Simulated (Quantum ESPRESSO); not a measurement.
Entries from a set of simulations; values are calculated unless marked as measured. Some values are withheld and marked by numbers in brackets.

```json
{"subject": "How NaF (Fm-3m) screens a charge (Quantum ESPRESSO)", "lattice_ang": [[0.0, 2.3156, 2.3156], [2.3156, 0.0, 2.3156], [2.3156, 2.3156, 0.0]], "atoms": [["Na", 1.0, 0.0, 0.0], ["F", 0.5, 0.5, 0.5]], "method": "Quantum ESPRESSO plane-wave DFT, PBEsol, GBRV 1.5 PBEsol potentials; DFPT dielectric tensors, Born charges and zone-centre modes of the host (and 1 further level or step)", "program": "Quantum ESPRESSO 7.5", "settings_of_one_run": "pp set GBRV 1.5 PBEsol, k points 8x8x8 Gamma-centred, cutoff 544.228 eV, 12 bands, potential files Na: na_pbesol_v1.5.uspp.F.UPF, F: f_pbesol_v1.4.uspp.F.UPF, valence Na: 9.0, F: 7.0 e, potential kinds Na: us, F: us, cell from relaxed with Quantum ESPRESSO at this level in an earlier run", "cost": "2 runs, 30 s in all on 4 MPI ranks of Arm Neoverse V1, shared host (the runs of this entry)", "results": {"electronic_dielectric_constant_mean": "[1]", "static_dielectric_constant_mean": "5.05", "lowest_optical_mode": "248 cm⁻¹", "highest_optical_mode_without_the_long_range_field": "248 cm⁻¹"}}
```

Q: Give the missing entries.

[1] electronic dielectric constant, mean (NaF (Fm-3m)): 1.89. The electrons alone screen by 1.89 on average and the ions raise this to 5.05, so the ions give 63 % of the static constant.

[Logs are printed without paths, hosts, clocks, repeated set-up lines and the standing remarks that a program may print on its own settings, such as how far it seeks lower states.]

[Hosts, paths, dates, database ids (printed as entryN), source tags and the programs' standing remarks are cut or masked in the printed files.]
